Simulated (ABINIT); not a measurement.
# TlBr (Pm-3m): G0W0 in ABINIT against the plane-wave cutoff

How does the gap of TlBr (Pm-3m) converge in the plane-wave cutoff?

Calculated with ABINIT 10.8.3; PBE and many-body steps on it, plane waves.

### 1. The starting structure

It takes space group Pm-3m (No. 221, cubic). The conventional cell has a = 3.980 Å, b = 3.980 Å, c = 3.980 Å, α = 90.00°, β = 90.00°, γ = 90.00°. Nearest to Tl lie 8 Br at 3.45 Å. Nearest to Br lie 8 Tl at 3.45 Å. Farther neighbours and most contacts between anions are not listed.

The cell and positions come from the Crystallography Open Database and are kept as given unless a step says otherwise. Spin-orbit coupling is left out unless a step names it.

### 2. Empty states on the mesh, 4×4×4 mesh, 583 bands

This step: ABINIT 10.8.3; DFT, PBE, plane waves, norm-conserving pseudopotentials.

The sums over transitions need many empty states on a uniform mesh; this step solves for them.

run.abi

```
acell 3*1.0 Angstrom
rprim 
  3.980000000000 0.000000000000 0.000000000000
  0.000000000000 3.980000000000 0.000000000000
  0.000000000000 0.000000000000 3.980000000000
ntypat 2
znucl 81 35
natom 2
typat 1 2
xred 
  0.000000000000 0.000000000000 0.000000000000
  0.500000000000 0.500000000000 0.500000000000
pp_dirpath "pseudos"
pseudos "Tl.upf, Br.upf"
ecut 27
ngkpt 4 4 4
nshiftk 1
shiftk 0 0 0
kptopt 1
chksymbreak 0
irdden 1
istwfk *1
nband 583
prtvol 0
optdriver 6
gwr_task "HDIAGO"
paral_kgb 0
occopt 1
indata_prefix "in"
outdata_prefix "out"
tmpdata_prefix "tmp"
```

Run with:

```sh
$ OMP_NUM_THREADS=1 mpirun -n 4 abinit run.abi > log
```

Output:

```text
.Version 10.8.3 of ABINIT. v10.8.2 released Aug 2026.

 Symmetries : space group Pm -3 m (#221); Bravais cP (primitive cubic)
[... echo of the input left out ...]
== DATASET  1 ==================================================================
-   mpi_nproc: 4, omp_nthreads: 1 (-1 if OMP is not activated)

--- !DatasetInfo
iteration_state: {dtset: 1, }
dimensions: {natom: 2, nkpt: 10, mband: 583, nsppol: 1, nspinor: 1, nspden: 1, mpw: 2897, }
cutoff_energies: {ecut:  27.0, pawecutdg:  -1.0, }
[...]
Direct band gap semiconductor
 Fundamental gap:     1.863 (eV)
   VBM:     2.190 (eV) at k: [ 5.0000E-01,  0.0000E+00,  0.0000E+00]
   CBM:     4.053 (eV) at k: [ 5.0000E-01,  0.0000E+00,  0.0000E+00]
 Direct gap:         1.863 (eV) at k: [ 5.0000E-01,  0.0000E+00,  0.0000E+00]

== END DATASET(S) ==============================================================
================================================================================

 -outvars: echo values of variables after computation  --------
           etotal      0.0000000000E+00
            nband         583
             nkpt          10
          spgroup         221
 [... the other variables as echoed above ...]

 Calculation completed.
```

Wall time 35 s (4 MPI ranks of AMD EPYC 7R13 (Zen 3), shared host); peak memory 2.1 GiB.

Numbers from this step:

```
gap                                                           : 1.863 eV
k of the valence top                                          : 0.5, 0, 0
k of the conduction bottom                                    : 0.5, 0, 0
least direct gap                                              : 1.863 eV
k points computed                                             : 10
lowest point of the top converged band, above the valence top : 238.5388 eV
```

On this mesh the gap is 1.863 eV.

The density comes from a self-consistent run that is not shown.

### 3. Empty states on the mesh, 4×4×4 mesh, 161 bands

Changes to run.abi since step 2:

```diff
@@ -14,3 +14,3 @@
 pseudos "Tl.upf, Br.upf"
-ecut 27
+ecut 16
 ngkpt 4 4 4
@@ -22,3 +22,3 @@
 istwfk *1
-nband 583
+nband 161
 prtvol 0
```

Output:

```text
[banner, memory and clock lines left out]
.Version 10.8.3 of ABINIT. v10.8.2 released Aug 2026.

 Symmetries : space group Pm -3 m (#221); Bravais cP (primitive cubic)
[... echo of the input left out ...]
== DATASET  1 ==================================================================
-   mpi_nproc: 4, omp_nthreads: 1 (-1 if OMP is not activated)

--- !DatasetInfo
iteration_state: {dtset: 1, }
dimensions: {natom: 2, nkpt: 10, mband: 161, nsppol: 1, nspinor: 1, nspden: 1, mpw: 1328, }
cutoff_energies: {ecut:  16.0, pawecutdg:  -1.0, }
[...]
Integrated=    2.0000E+01

 === KS gaps after direct diagonalization ===
 Direct band gap semiconductor
 Fundamental gap:     1.858 (eV)
   VBM:     2.198 (eV) at k: [ 5.0000E-01,  0.0000E+00,  0.0000E+00]
   CBM:     4.057 (eV) at k: [ 5.0000E-01,  0.0000E+00,  0.0000E+00]
 Direct gap:         1.858 (eV) at k: [ 5.0000E-01,  0.0000E+00,  0.0000E+00]

== END DATASET(S) ==============================================================

 -outvars: echo values of variables after computation  --------
           etotal      0.0000000000E+00
            nband         161
             nkpt          10
          spgroup         221
 [... the other variables as echoed above ...]

 Calculation completed.
```

Wall time 5.8 s (4 MPI ranks); peak memory 0.66 GiB.

Numbers from this step:

| Property | Result |
| --- | --- |
| gap | 1.858 eV |
| k of the valence top | 0.5, 0, 0 |
| k of the conduction bottom | 0.5, 0, 0 |
| least direct gap | 1.858 eV |
| k points computed | 10 |
| lowest point of the top converged band, above the valence top | 91.9160 eV |

On this mesh the gap is 1.858 eV.

### 4. Empty states on the mesh, 4×4×4 mesh, 161 bands

Changes to run.abi since step 3:

```diff
@@ -14,3 +14,3 @@
 pseudos "Tl.upf, Br.upf"
-ecut 16
+ecut 22
 ngkpt 4 4 4
```

Output:

```text
[banner, memory and clock lines left out]
.Version 10.8.3 of ABINIT. v10.8.2 released Aug 2026.

 Symmetries : space group Pm -3 m (#221); Bravais cP (primitive cubic)
[... echo of the input left out ...]
== DATASET  1 ==================================================================
-   mpi_nproc: 4, omp_nthreads: 1 (-1 if OMP is not activated)

--- !DatasetInfo
iteration_state: {dtset: 1, }
dimensions: {natom: 2, nkpt: 10, mband: 161, nsppol: 1, nspinor: 1, nspden: 1, mpw: 2176, }
cutoff_energies: {ecut:  22.0, pawecutdg:  -1.0, }
[...]
Integrated=    2.0000E+01

 === KS gaps after direct diagonalization ===
 Direct band gap semiconductor
 Fundamental gap:     1.861 (eV)
   VBM:     2.193 (eV) at k: [ 5.0000E-01,  0.0000E+00,  0.0000E+00]
   CBM:     4.054 (eV) at k: [ 5.0000E-01,  0.0000E+00,  0.0000E+00]
 Direct gap:         1.861 (eV) at k: [ 5.0000E-01,  0.0000E+00,  0.0000E+00]

== END DATASET(S) ==============================================================

 -outvars: echo values of variables after computation  --------
           etotal      0.0000000000E+00
            nband         161
             nkpt          10
          spgroup         221
 [... the other variables as echoed above ...]

 Calculation completed.
```

The job ended after 13 s (4 MPI ranks; peak memory 1.1 GiB; 50 s of CPU time).

Numbers from this step:

| Property | Result |
| --- | --- |
| gap | 1.861 eV |
| k of the valence top | 0.5, 0, 0 |
| k of the conduction bottom | 0.5, 0, 0 |
| least direct gap | 1.861 eV |
| k points computed | 10 |
| lowest point of the top converged band, above the valence top | 91.7257 eV |

On this mesh the gap is 1.861 eV.

### 5. Empty states on the mesh, 4×4×4 mesh, 161 bands

Changes to run.abi since step 4:

```diff
@@ -14,3 +14,3 @@
 pseudos "Tl.upf, Br.upf"
-ecut 22
+ecut 34
 ngkpt 4 4 4
```

Output:

```text
[banner, memory and clock lines left out]
.Version 10.8.3 of ABINIT. v10.8.2 released Aug 2026.

 Symmetries : space group Pm -3 m (#221); Bravais cP (primitive cubic)
[... echo of the input left out ...]
== DATASET  1 ==================================================================
-   mpi_nproc: 4, omp_nthreads: 1 (-1 if OMP is not activated)

--- !DatasetInfo
iteration_state: {dtset: 1, }
dimensions: {natom: 2, nkpt: 10, mband: 161, nsppol: 1, nspinor: 1, nspden: 1, mpw: 4068, }
cutoff_energies: {ecut:  34.0, pawecutdg:  -1.0, }
[...]
Integrated=    2.0000E+01

 === KS gaps after direct diagonalization ===
 Direct band gap semiconductor
 Fundamental gap:     1.864 (eV)
   VBM:     2.190 (eV) at k: [ 5.0000E-01,  0.0000E+00,  0.0000E+00]
   CBM:     4.053 (eV) at k: [ 5.0000E-01,  0.0000E+00,  0.0000E+00]
 Direct gap:         1.864 (eV) at k: [ 5.0000E-01,  0.0000E+00,  0.0000E+00]

== END DATASET(S) ==============================================================

 -outvars: echo values of variables after computation  --------
           etotal      0.0000000000E+00
            nband         161
             nkpt          10
          spgroup         221
 [... the other variables as echoed above ...]

 Calculation completed.
```

The job ended after 73 s (4 MPI ranks; peak memory 3.8 GiB).

Numbers from this step:

- gap: 1.864 eV
- k of the valence top: 0.5, 0, 0
- k of the conduction bottom: 0.5, 0, 0
- least direct gap: 1.864 eV
- k points computed: 10
- lowest point of the top converged band, above the valence top: 91.6982 eV

On this mesh the gap is 1.864 eV.

### 6. Screening, 4×4×4 mesh, 153 bands, screening to 195.9 eV

The RPA dielectric matrix is built and inverted for each q.

This step: RPA screening on PBE, plane waves, norm-conserving pseudopotentials.

Changes to run.abi since step 5:

```diff
@@ -14,3 +14,3 @@
 pseudos "Tl.upf, Br.upf"
-ecut 34
+ecut 16
 ngkpt 4 4 4
@@ -20,10 +20,11 @@
 chksymbreak 0
-irdden 1
 istwfk *1
-nband 161
-prtvol 0
-optdriver 6
-gwr_task "HDIAGO"
-paral_kgb 0
 occopt 1
+irdwfk 1
+optdriver 3
+nband 153
+ecuteps 7.2
+inclvkb 2
+awtr 1
+symchi 1
 indata_prefix "in"
```

Output:

```text
.Version 10.8.3 of ABINIT. v10.8.2 released Aug 2026.

 Symmetries : space group Pm -3 m (#221); Bravais cP (primitive cubic)
[... echo of the input left out ...]
== DATASET  1 ==================================================================
-   mpi_nproc: 4, omp_nthreads: 1 (-1 if OMP is not activated)

--- !DatasetInfo
iteration_state: {dtset: 1, }
dimensions: {natom: 2, nkpt: 10, mband: 153, nsppol: 1, nspinor: 1, nspden: 1, mpw: 1328, }
cutoff_energies: {ecut:  16.0, pawecutdg:  -1.0, }
electrons: {nelect:   2.00000000E+01, charge:   0.00000000E+00, occopt:   1.00000000E+00, tsmear:   1.00000000E-02, }

 SCREENING: Calculation of the susceptibility and dielectric matrices

 Based on a program developped by R.W. Godby, V. Olevano, G. Onida, and L. Reining.
 Incorporated in ABINIT by V. Olevano, G.-M. Rignanese, and M. Torrent.
.Using double precision arithmetic ; gwpc =  8

[... cell and pseudopotentials left out ...]
--------------------------------------------------------------------------------

 ==== K-mesh for the wavefunctions ====
 Number of points in the irreducible wedge :    10
[... list of points left out ...]
 Together with 48 symmetry operations and time-reversal symmetry
 yields    64 points in the full Brillouin Zone.

 ==== Q-mesh for the screening function ====
 Number of points in the irreducible wedge :    10
[... list of points left out ...]
 Together with 48 symmetry operations and time-reversal symmetry
 yields    64 points in the full Brillouin Zone.

 setmesh: FFT mesh size selected  =    24x   24x   24
          total number of points  =        13824

 vcoul_init : cutoff-mode = AUXILIARY_FUNCTION
 q-points for optical limit:   1
     1)      0.000010    0.000020    0.000030

- screening: taking advantage of time-reversal symmetry
- Maximum band index for partially occupied states nbvw = 10
- Remaining bands to be divided among processors   nbcw = 143
- Number of bands treated by each node ~35

 Number of electrons calculated from density =   20.0000; Expected =   20.0000
 average of density, n =  0.047009
 r_s =    1.7189
 omega_plasma =   20.9145 [eV]

 calculating chi0 at frequencies [eV] :
  1    0.000000E+00    0.000000E+00
  2    0.000000E+00    2.091451E+01

--------------------------------------------------------------------------------
  q-point number  1        q = ( 0.000000, 0.000000, 0.000000) [r.l.u.]
--------------------------------------------------------------------------------
[... chi0 elements left out ...]
 For q-point:  0.000010 0.000020 0.000030
  dielectric constant =   6.5531
  dielectric constant without local fields =   7.7329

  Average fulfillment of the sum rule on Im[epsilon] for q-point    1 :    108.75  [%]
[... wings left out ...]
  q-point number  2        q = ( 0.250000, 0.000000, 0.000000) [r.l.u.]
--------------------------------------------------------------------------------
[... chi0 elements left out ...]
  Average fulfillment of the sum rule on Im[epsilon] for q-point    2 :    136.41  [%]

 [... 8 further q-points ...]
```

The job ended after 32 s (4 MPI ranks; peak memory 0.8 GiB).

This step gave:

```yaml
eps_infinity_with_local_fields_on_this_mesh_along_the_program_s_q_direction: 6.553
the_same_without_local_fields: 7.733
plasma_frequency: 20.91 eV
plane_waves_in_the_screening_matrix: 389
```

Local fields lower ε∞ by 15 %. On a Γ-centred mesh this coarse the value itself is usually too large, while a short band sum pulls it down.

### 7. 16 Ha

This step: G0W0 on PBE, plane waves, norm-conserving pseudopotentials.

Changes to run.abi since step 6:

```diff
@@ -23,8 +23,17 @@
 irdwfk 1
-optdriver 3
+optdriver 4
 nband 153
+gwcalctyp 0
+ecutsigx 16
+symsigma 1
+nkptgw 2
+kptgw 
+  0.5000000000 0.0000000000 0.0000000000
+  0.0000000000 0.0000000000 0.0000000000
+bdgw 
+  8 13
+  8 12
 ecuteps 7.2
-inclvkb 2
-awtr 1
-symchi 1
+irdscr 1
+ppmodel 1
 indata_prefix "in"
```

Output:

```text
.Version 10.8.3 of ABINIT. v10.8.2 released Aug 2026.

 Symmetries : space group Pm -3 m (#221); Bravais cP (primitive cubic)
[... echo of the input left out ...]
== DATASET  1 ==================================================================
-   mpi_nproc: 4, omp_nthreads: 1 (-1 if OMP is not activated)

--- !DatasetInfo
iteration_state: {dtset: 1, }
dimensions: {natom: 2, nkpt: 10, mband: 153, nsppol: 1, nspinor: 1, nspden: 1, mpw: 1328, }
cutoff_energies: {ecut:  16.0, pawecutdg:  -1.0, }
electrons: {nelect:   2.00000000E+01, charge:   0.00000000E+00, occopt:   1.00000000E+00, tsmear:   1.00000000E-02, }

 SIGMA: Calculation of the GW corrections

 Based on a program developped by R.W. Godby, V. Olevano, G. Onida, and L. Reining.
 Incorporated in ABINIT by V. Olevano, G.-M. Rignanese, and M. Torrent.
.Using double precision arithmetic ; gwpc =  8

[... cell and pseudopotentials left out ...]
--------------------------------------------------------------------------------

 ==== K-mesh for the wavefunctions ====
 Number of points in the irreducible wedge :    10
[... list of points left out ...]
 Together with 48 symmetry operations and time-reversal symmetry
 yields    64 points in the full Brillouin Zone.

 ==== Q-mesh for screening function ====
 Number of points in the irreducible wedge :    10
[... list of points left out ...]
 Together with 48 symmetry operations and time-reversal symmetry
 yields    64 points in the full Brillouin Zone.

 vcoul_init : cutoff-mode = AUXILIARY_FUNCTION
 q-points for optical limit:   1
     1)      0.000010    0.000020    0.000030
 setmesh: FFT mesh size selected  =    27x   27x   27
          total number of points  =        19683

 Number of electrons calculated from density =   20.0000; Expected =   20.0000
 average of density, n =  0.047009
 r_s =    1.7189
 omega_plasma =   20.9145 [eV]

 === KS Band Gaps ===
  >>>> For spin  1
   Minimum direct gap =   1.8585 [eV], located at k-point      :   0.5000  0.0000  0.0000
   Fundamental gap    =   1.8585 [eV], Top of valence bands at :   0.5000  0.0000  0.0000
                                       Bottom of conduction at :   0.5000  0.0000  0.0000
 SIGMA fundamental parameters:
 PLASMON POLE MODEL  1
 number of plane-waves for SigmaX                 1309
 number of plane-waves for SigmaC and W            389
 number of plane-waves for wavefunctions          1309
 number of bands                                   153
 number of independent spin polarizations            1
 number of spinorial components                      1
 number of k-points in IBZ                          10
 number of q-points in IBZ                          10
 number of symmetry operations                      48
 number of k-points in BZ                           64
 number of q-points in BZ                           64
 number of frequencies for dSigma/dE                 9
 frequency step for dSigma/dE [eV]                0.25
 number of omega for Sigma on real axis              0
 max omega for Sigma on real axis  [eV]           0.00
 zcut for avoiding poles [eV]                     0.10

 EPSILON^-1 parameters (SCR file):
 dimension of the eps^-1 matrix on file            389
 dimension of the eps^-1 matrix used               389
 number of plane-waves for wavefunctions          1309
 number of bands                                   153
 number of q-points in IBZ                          10
 number of frequencies                               2
 number of real frequencies                          1
 number of imag frequencies                          1

 matrix elements of self-energy operator (all in [eV])

 Perturbative Calculation

--- !SelfEnergy_ee
iteration_state: {dtset: 1, }
kpoint     : [   0.500,    0.000,    0.000, ]
spin       : 1
KS_gap     :    1.858
QP_gap     :    2.833
Delta_QP_KS:    0.975
data: !SigmaeeData |
     Band     E0 <VxcDFT>   SigX SigC(E0)      Z dSigC/dE  Sig(E)    E-E0       E
        8   1.412 -13.038 -16.509   2.371   0.782  -0.279 -13.898  -0.859   0.553
        9   1.412 -13.038 -16.509   2.371   0.782  -0.279 -13.898  -0.859   0.553
       10   2.198 -13.334 -15.817   1.264   0.794  -0.259 -14.303  -0.969   1.230
       11   4.057  -8.647  -5.827  -2.812   0.822  -0.216  -8.641   0.006   4.063
       12   7.962  -9.464  -5.879  -3.354   0.813  -0.230  -9.277   0.187   8.149
       13   7.962  -9.464  -5.879  -3.354   0.813  -0.230  -9.277   0.187   8.149

--- !SelfEnergy_ee
iteration_state: {dtset: 1, }
kpoint     : [   0.000,    0.000,    0.000, ]
spin       : 1
KS_gap     :    8.332
QP_gap     :    9.690
Delta_QP_KS:    1.358
data: !SigmaeeData |
     Band     E0 <VxcDFT>   SigX SigC(E0)      Z dSigC/dE  Sig(E)    E-E0       E
        8   0.908 -12.376 -16.103   2.482   0.780  -0.282 -13.348  -0.972  -0.064
        9   0.908 -12.376 -16.103   2.482   0.780  -0.282 -13.348  -0.972  -0.064
       10   0.908 -12.376 -16.103   2.482   0.780  -0.282 -13.348  -0.972  -0.064
       11   9.240  -8.098  -3.631  -3.996   0.818  -0.222  -7.712   0.386   9.626
       12   9.240  -8.098  -3.631  -3.996   0.818  -0.222  -7.712   0.386   9.626

== END DATASET(S) ==============================================================
================================================================================

 -outvars: echo values of variables after computation  --------
           etotal      0.0000000000E+00
            nband         153
             nkpt          10
          spgroup         221
 [... the other variables as echoed above ...]

 Calculation completed.
```

It took 39 s on 4 MPI ranks; peak memory 1.1 GiB.

This step gave:

```
G0W0 gap on the points computed              : 2.833 eV
starting gap on the mesh                     : 1.858 eV
k of the valence top                         : 0.5, 0, 0
k of the conduction bottom                   : 0.5, 0, 0
Z at the valence top                         : 0.794
Z at the conduction bottom                   : 0.822
least direct G0W0 gap on the computed points : 2.833 eV
```

(Continued in part 2 of 2.)

[Paths, hosts, dates, memory and timing lines, banners, echoed tables and standing remarks are left out of the program output.]

[Logs are printed without paths, hosts, clocks, repeated set-up lines and the standing remarks that a program may print on its own settings, such as how far it seeks lower states.]

[Runs of the session that timed out or met a known fault of the program may be left out.]

[Hosts, paths, dates, database ids (printed as entryN), source tags and the programs' standing remarks are cut or masked in the printed files.]

[G0W0 gaps are taken among the corrected bands and points alone; a level outside them can change the order at an edge.]

[Where the unnamed code stands beside ABINIT at settings called matched, ABINIT's density can come from a denser mesh and the files from another edition; pairs whose starting gaps differed by over 0.03 eV were left out, so agreement reads better than it is.]
